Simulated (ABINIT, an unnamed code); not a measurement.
## Quasiparticle gap of CsHgF3 (Pm-3m) in ABINIT

How does a plane-wave GW calculation on CsHgF3 (Pm-3m) run from the first input to the gap?

Method: LDA and many-body steps on it, plane waves, in ABINIT 10.8.3.

## 1. Set-up

Symmetry: Pm-3m, No. 221, cubic system. Conventional cell: a = 4.570 Å, b = 4.570 Å, c = 4.570 Å, α = 90.00°, β = 90.00°, γ = 90.00°. Nearest to Cs lie 12 F at 3.23 Å. Hg has 6 F at 2.29 Å nearest. Nearest to F lie 2 Hg at 2.29 Å and 4 Cs at 3.23 Å. Farther neighbours and most contacts between anions are not listed.

The cell and positions come from the Crystallography Open Database and are kept as given unless a step says otherwise. Spin-orbit coupling is left out unless a step names it.

## 2. Ground state

This step: ABINIT 10.8.3; DFT, LDA, plane waves, norm-conserving pseudopotentials.

The ground-state density comes first.

The input, run.abi:

```
acell 3*1.0 Angstrom
rprim 
  4.570000000000 0.000000000000 0.000000000000
  0.000000000000 4.570000000000 0.000000000000
  0.000000000000 0.000000000000 4.570000000000
ntypat 3
znucl 55 80 9
natom 5
typat 1 2 3 3 3
xred 
  0.000000000000 0.000000000000 0.000000000000
  0.500000000000 0.500000000000 0.500000000000
  0.000000000000 0.500000000000 0.500000000000
  0.500000000000 0.000000000000 0.500000000000
  0.500000000000 0.500000000000 0.000000000000
pp_dirpath "pseudos"
pseudos "Cs.upf, Hg.upf, F.upf"
ecut 36
ngkpt 4 4 4
nshiftk 1
shiftk 0 0 0
kptopt 1
chksymbreak 0
nband 31
occopt 1
tolvrs 1e-10
nstep 60
prtwf 0
optforces 0
optstress 0
indata_prefix "in"
outdata_prefix "out"
tmpdata_prefix "tmp"
```

Command:

```
> OMP_NUM_THREADS=1 mpirun -n 4 abinit run.abi > log
```

Numbers of over 12 decimals in the logs are rounded to 6 here.

Output:

```text
.Version 10.8.3 of ABINIT. v10.8.2 released Aug 2026.

 Symmetries : space group Pm -3 m (#221); Bravais cP (primitive cubic)
================================================================================
 Values of the parameters that define the memory need of the present run
     intxc =       0    ionmov =       0      iscf =       7    lmnmax =       8
     lnmax =       8     mgfft =      48  mpssoang =       4    mqgrid =    3001
     natom =       5  nloc_mem =       1    nspden =       1   nspinor =       1
    nsppol =       1      nsym =      48    n1xccc =    2501    ntypat =       3
    occopt =       1   xclevel =       1
-    mband =          31        mffmem =           1         mkmem =           3
       mpw =        6672          nfft =      110592          nkpt =          10
================================================================================
  Rough estimation (10% accuracy) of disk space for files :
================================================================================

--------------------------------------------------------------------------------
------------- Echo of variables that govern the present computation ------------
--------------------------------------------------------------------------------
 -outvars: echo values of preprocessed input variables --------
            acell      1.8897261259E+00  1.8897261259E+00  1.8897261259E+00 Bohr

      chksymbreak           0
             ecut      3.60000000E+01 Hartree
-          fftalg         312

              ixc       -1012
              kpt      0.00000000E+00  0.00000000E+00  0.00000000E+00
                       2.50000000E-01  0.00000000E+00  0.00000000E+00
                       5.00000000E-01  0.00000000E+00  0.00000000E+00
                       2.50000000E-01  2.50000000E-01  0.00000000E+00
                       5.00000000E-01  2.50000000E-01  0.00000000E+00
                       5.00000000E-01  5.00000000E-01  0.00000000E+00
                       2.50000000E-01  2.50000000E-01  2.50000000E-01
                       5.00000000E-01  2.50000000E-01  2.50000000E-01
                       5.00000000E-01  5.00000000E-01  2.50000000E-01
                       5.00000000E-01  5.00000000E-01  5.00000000E-01
         kptrlatt        4    0    0      0    4    0      0    0    4
          kptrlen      3.45441936E+01
P           mkmem           3
            natom           5
            nband          31
            ngfft          48      48      48
             nkpt          10
            nstep          60
             nsym          48
           ntypat           3
              occ      2.000000  2.000000  2.000000  2.000000  2.000000  2.000000
                       2.000000  2.000000  2.000000  2.000000  2.000000  2.000000
                       2.000000  2.000000  2.000000  2.000000  2.000000  2.000000
                       2.000000  2.000000  2.000000  2.000000  2.000000  2.000000
                       2.000000  0.000000  0.000000  0.000000  0.000000  0.000000
                       0.000000
        optforces           0
        optstress           0
            prtwf           0
            rprim      4.5700000000E+00  0.0000000000E+00  0.0000000000E+00
                       0.0000000000E+00  4.5700000000E+00  0.0000000000E+00
[...]
spgroup         221

           tolvrs      1.00000000E-10

             xred      0.0000000000E+00  0.0000000000E+00  0.0000000000E+00
[...]
znucl       55.00000   80.00000    9.00000

================================================================================

 chkinp: Checking input parameters for consistency.

================================================================================
== DATASET  1 ==================================================================
-   mpi_nproc: 4, omp_nthreads: 1 (-1 if OMP is not activated)

--- !DatasetInfo
iteration_state: {dtset: 1, }
dimensions: {natom: 5, nkpt: 10, mband: 31, nsppol: 1, nspinor: 1, nspden: 1, mpw: 6672, }
cutoff_energies: {ecut:  36.0, pawecutdg:  -1.0, }
electrons: {nelect:   5.00000000E+01, charge:   0.00000000E+00, occopt:   1.00000000E+00, tsmear:   1.00000000E-02, }

 Real(R)+Recip(G) space primitive vectors, cartesian coordinates (Bohr,Bohr^-1):
 R(1)=  8.6360484  0.0000000  0.0000000  G(1)=  0.1157937  0.0000000  0.0000000
 R(2)=  0.0000000  8.6360484  0.0000000  G(2)=  0.0000000  0.1157937  0.0000000
 R(3)=  0.0000000  0.0000000  8.6360484  G(3)=  0.0000000  0.0000000  0.1157937
 Unit cell volume ucvol=  6.4408799E+02 bohr^3
 Angles (23,13,12)=  9.00000000E+01  9.00000000E+01  9.00000000E+01 degrees

 getcut: wavevector=  0.0000  0.0000  0.0000  ngfft=  48  48  48
         ecut(hartree)=     36.000   => boxcut(ratio)=   2.05783

--- Pseudopotential description ------------------------------------------------
- Cs Generated using ONCVPSP code by D. R. Hamann
- 55.00000   9.00000  201201                  znucl, zion, pspdat
12 -1012 3 -1 2328                            pspcod,pspxc,lmax,lloc,mmax
     nproj     2     2     2     2
  pspatm : epsatm=   21.68725381
         --- l  ekb(1:nproj) -->
[...]
pspatm: atomic psp has been read  and splines computed

- Hg Generated using ONCVPSP code by D. R. Hamann
- 80.00000  20.00000  180309                  znucl, zion, pspdat
12 -1012 3 -1 1232                            pspcod,pspxc,lmax,lloc,mmax
     nproj     2     2     2     1
  pspatm : epsatm=   30.57019117
         --- l  ekb(1:nproj) -->
[...]
3    0.991314
 pspatm: atomic psp has been read  and splines computed

- F Generated using ONCVPSP code by D. R. Hamann
-  9.00000   7.00000  201202                  znucl, zion, pspdat
12 -1012 2 -1 824                             pspcod,pspxc,lmax,lloc,mmax
     nproj     2     2     1     0
  pspatm : epsatm=    4.94580260
         --- l  ekb(1:nproj) -->
[...]
2   -2.364936
 pspatm: atomic psp has been read  and splines computed

   3.35474264E+03                                ecore*ucvol(ha*bohr**3)
--------------------------------------------------------------------------------

_setup2: Arith. and geom. avg. npw (full set) are    6642.078    6642.036

================================================================================

--- !BeginCycle
iteration_state: {dtset: 1, }
solver: {iscf: 7, nstep: 60, nline: 4, wfoptalg: 0, }
tolerances: {tolvrs: 1.00E-10, }

     iter   Etot(hartree)      deltaE(h)  residm     vres2
 ETOT  1  -263.39951945416    -2.634E+02 1.992E-01 6.467E+02
 ETOT  2  -263.80690643829    -4.074E-01 1.363E-02 4.675E+02
 ETOT  3  -263.98293550055    -1.760E-01 1.747E-02 4.340E+01
 ETOT  4  -263.99682600935    -1.389E-02 7.806E-04 2.796E+00
 ETOT  5  -263.99729556339    -4.696E-04 2.712E-04 4.507E-01
 ETOT  6  -263.99737911463    -8.355E-05 3.285E-04 1.780E-02
 ETOT  7  -263.99738065954    -1.545E-06 6.113E-05 2.974E-03
 ETOT  8  -263.99738097685    -3.173E-07 2.866E-04 6.999E-05
 ETOT  9  -263.99738099396    -1.711E-08 4.918E-05 4.653E-07
 ETOT 10  -263.99738099405    -8.293E-11 2.126E-04 1.221E-08
 ETOT 11  -263.99738099407    -2.211E-11 3.364E-05 9.513E-10
 ETOT 12  -263.99738099409    -2.262E-11 1.343E-04 6.090E-12

 At SCF step   12       vres2   =  6.09E-12 < tolvrs=  1.00E-10 =>converged.

--- !ResultsGS
iteration_state: {dtset: 1, }
comment   : Summary of ground state results
lattice_vectors:
- [  8.6360484,   0.0000000,   0.0000000, ]
- [  0.0000000,   8.6360484,   0.0000000, ]
- [  0.0000000,   0.0000000,   8.6360484, ]
lattice_lengths: [   8.63605,    8.63605,    8.63605, ]
lattice_angles: [ 90.000,  90.000,  90.000, ] # degrees, (23, 13, 12)
lattice_volume:   6.4408799E+02
convergence: {deltae: -2.262E-11, res2:  6.090E-12, residm:  1.343E-04, diffor:  0.000E+00, }
etotal    :  -2.63997381E+02
entropy   :   0.00000000E+00
fermie    :   9.12950212E-02
cartesian_stress_tensor: null
pressure_GPa: null
xred      :
- [  0.0000E+00,   0.0000E+00,   0.0000E+00, Cs]
- [  5.0000E-01,   5.0000E-01,   5.0000E-01, Hg]
- [  0.0000E+00,   5.0000E-01,   5.0000E-01,  F]
- [  5.0000E-01,   0.0000E+00,   5.0000E-01,  F]
- [  5.0000E-01,   5.0000E-01,   0.0000E+00,  F]
cartesian_forces: null
force_length_stats: {min: null, max: null, mean: null, }

 Integrated electronic density in atomic spheres:
 ------------------------------------------------
 Atom  Sphere_radius  Integrated_density
[...]
================================================================================

 ----iterations are completed or convergence reached----

 Mean square residual over all n,k,spin=   43.628E-08; max=  13.426E-05
 reduced coordinates (array xred) for    5 atoms
       0.000000000000      0.000000000000      0.000000000000
       0.500000000000      0.500000000000      0.500000000000
       0.000000000000      0.500000000000      0.500000000000
       0.500000000000      0.000000000000      0.500000000000
       0.500000000000      0.500000000000      0.000000000000
 rms dE/dt=  0.0000E+00; max dE/dt=  0.0000E+00; dE/dt below (all hartree)
    1       0.000000000000      0.000000000000      0.000000000000
    2       0.000000000000      0.000000000000      0.000000000000
    3       0.000000000000      0.000000000000      0.000000000000
    4       0.000000000000      0.000000000000      0.000000000000
    5       0.000000000000      0.000000000000      0.000000000000

 cartesian coordinates (angstrom) at end:
    1      0.000000     0.000000     0.000000
    2      2.285000     2.285000     2.285000
    3      0.000000     2.285000     2.285000
    4      2.285000     0.000000     2.285000
    5      2.285000     2.285000     0.000000
 length scales=  1.889726125908  1.889726125908  1.889726125908 bohr
              =  1.000000000000  1.000000000000  1.000000000000 angstroms
 prteigrs : about to open file out_EIG
 Fermi (or HOMO) energy (hartree) =   0.09130   Average Vxc (hartree)=  -0.37356
 Eigenvalues (hartree) for nkpt=  10  k points:
 kpt#   1, nband= 31, wtk=  0.01563, kpt=  0.0000  0.0000  0.0000 (reduced coord)
  -4.05065   -2.14811   -2.14811   -2.14811   -0.68346   -0.67148   -0.67148   -0.60483
  -0.12760   -0.12760   -0.12760   -0.06978   -0.06978   -0.06978   -0.05117   -0.05117
  -0.04645   -0.04645   -0.04645    0.00272    0.00272    0.00272    0.01275    0.01275
   0.01275    0.10765    0.32825    0.32825    0.37197    0.43268    0.43268
 prteigrs : prtvol=0 or 1, do not print more k-points.

--- !EnergyTerms
iteration_state     : {dtset: 1, }
comment             : Components of total free energy in Hartree
kinetic             :  1.01292080820517E+02
hartree             :  8.69348142590384E+01
xc                  : -5.05098878672836E+01
Ewald energy        : -1.47206063193552E+02
psp_core            :  5.20851604563557E+00
local_psp           : -2.60827057885781E+02
non_local_psp       :  1.11021682733443E+00
total_energy        : -2.63997380994092E+02
total_energy_eV     : -7.18373470215764E+03
band_energy         : -2.78750519096592E+01

== END DATASET(S) ==============================================================
================================================================================

 -outvars: echo values of variables after computation  --------
           etotal     -2.6399738099E+02
            nband          31
             nkpt          10
          spgroup         221
 [... the other variables as echoed above ...]

 Calculation completed.
```

Wall time 50 s (4 MPI ranks of Intel Xeon Platinum 8375C at 2.90GHz (Ice Lake), shared host); peak memory 0.39 GiB; 3.3 min of CPU time.

Numbers from this step:

- total energy: -7183.7347 eV
- gap: 0.4449 eV
- k of the valence top: 0.5, 0.5, 0.25
- k of the conduction bottom: 0, 0, 0
- least direct gap: 2.582 eV

The gap is indirect, with the least direct gap 2.14 eV higher.

[end of part 1 of 3]

[Paths, hosts, dates, memory and timing lines, banners, echoed tables and standing remarks are left out of the program output.]

[Logs are printed without paths, hosts, clocks, repeated set-up lines and the standing remarks that a program may print on its own settings, such as how far it seeks lower states.]

[Runs of the session that timed out or met a known fault of the program may be left out.]

[Hosts, paths, dates, database ids (printed as entryN), source tags and the programs' standing remarks are cut or masked in the printed files.]

[G0W0 gaps are taken among the corrected bands and points alone; a level outside them can change the order at an edge.]

[Where the unnamed code stands beside ABINIT at settings called matched, ABINIT's density can come from a denser mesh and the files from another edition; pairs whose starting gaps differed by over 0.03 eV were left out, so agreement reads better than it is.]
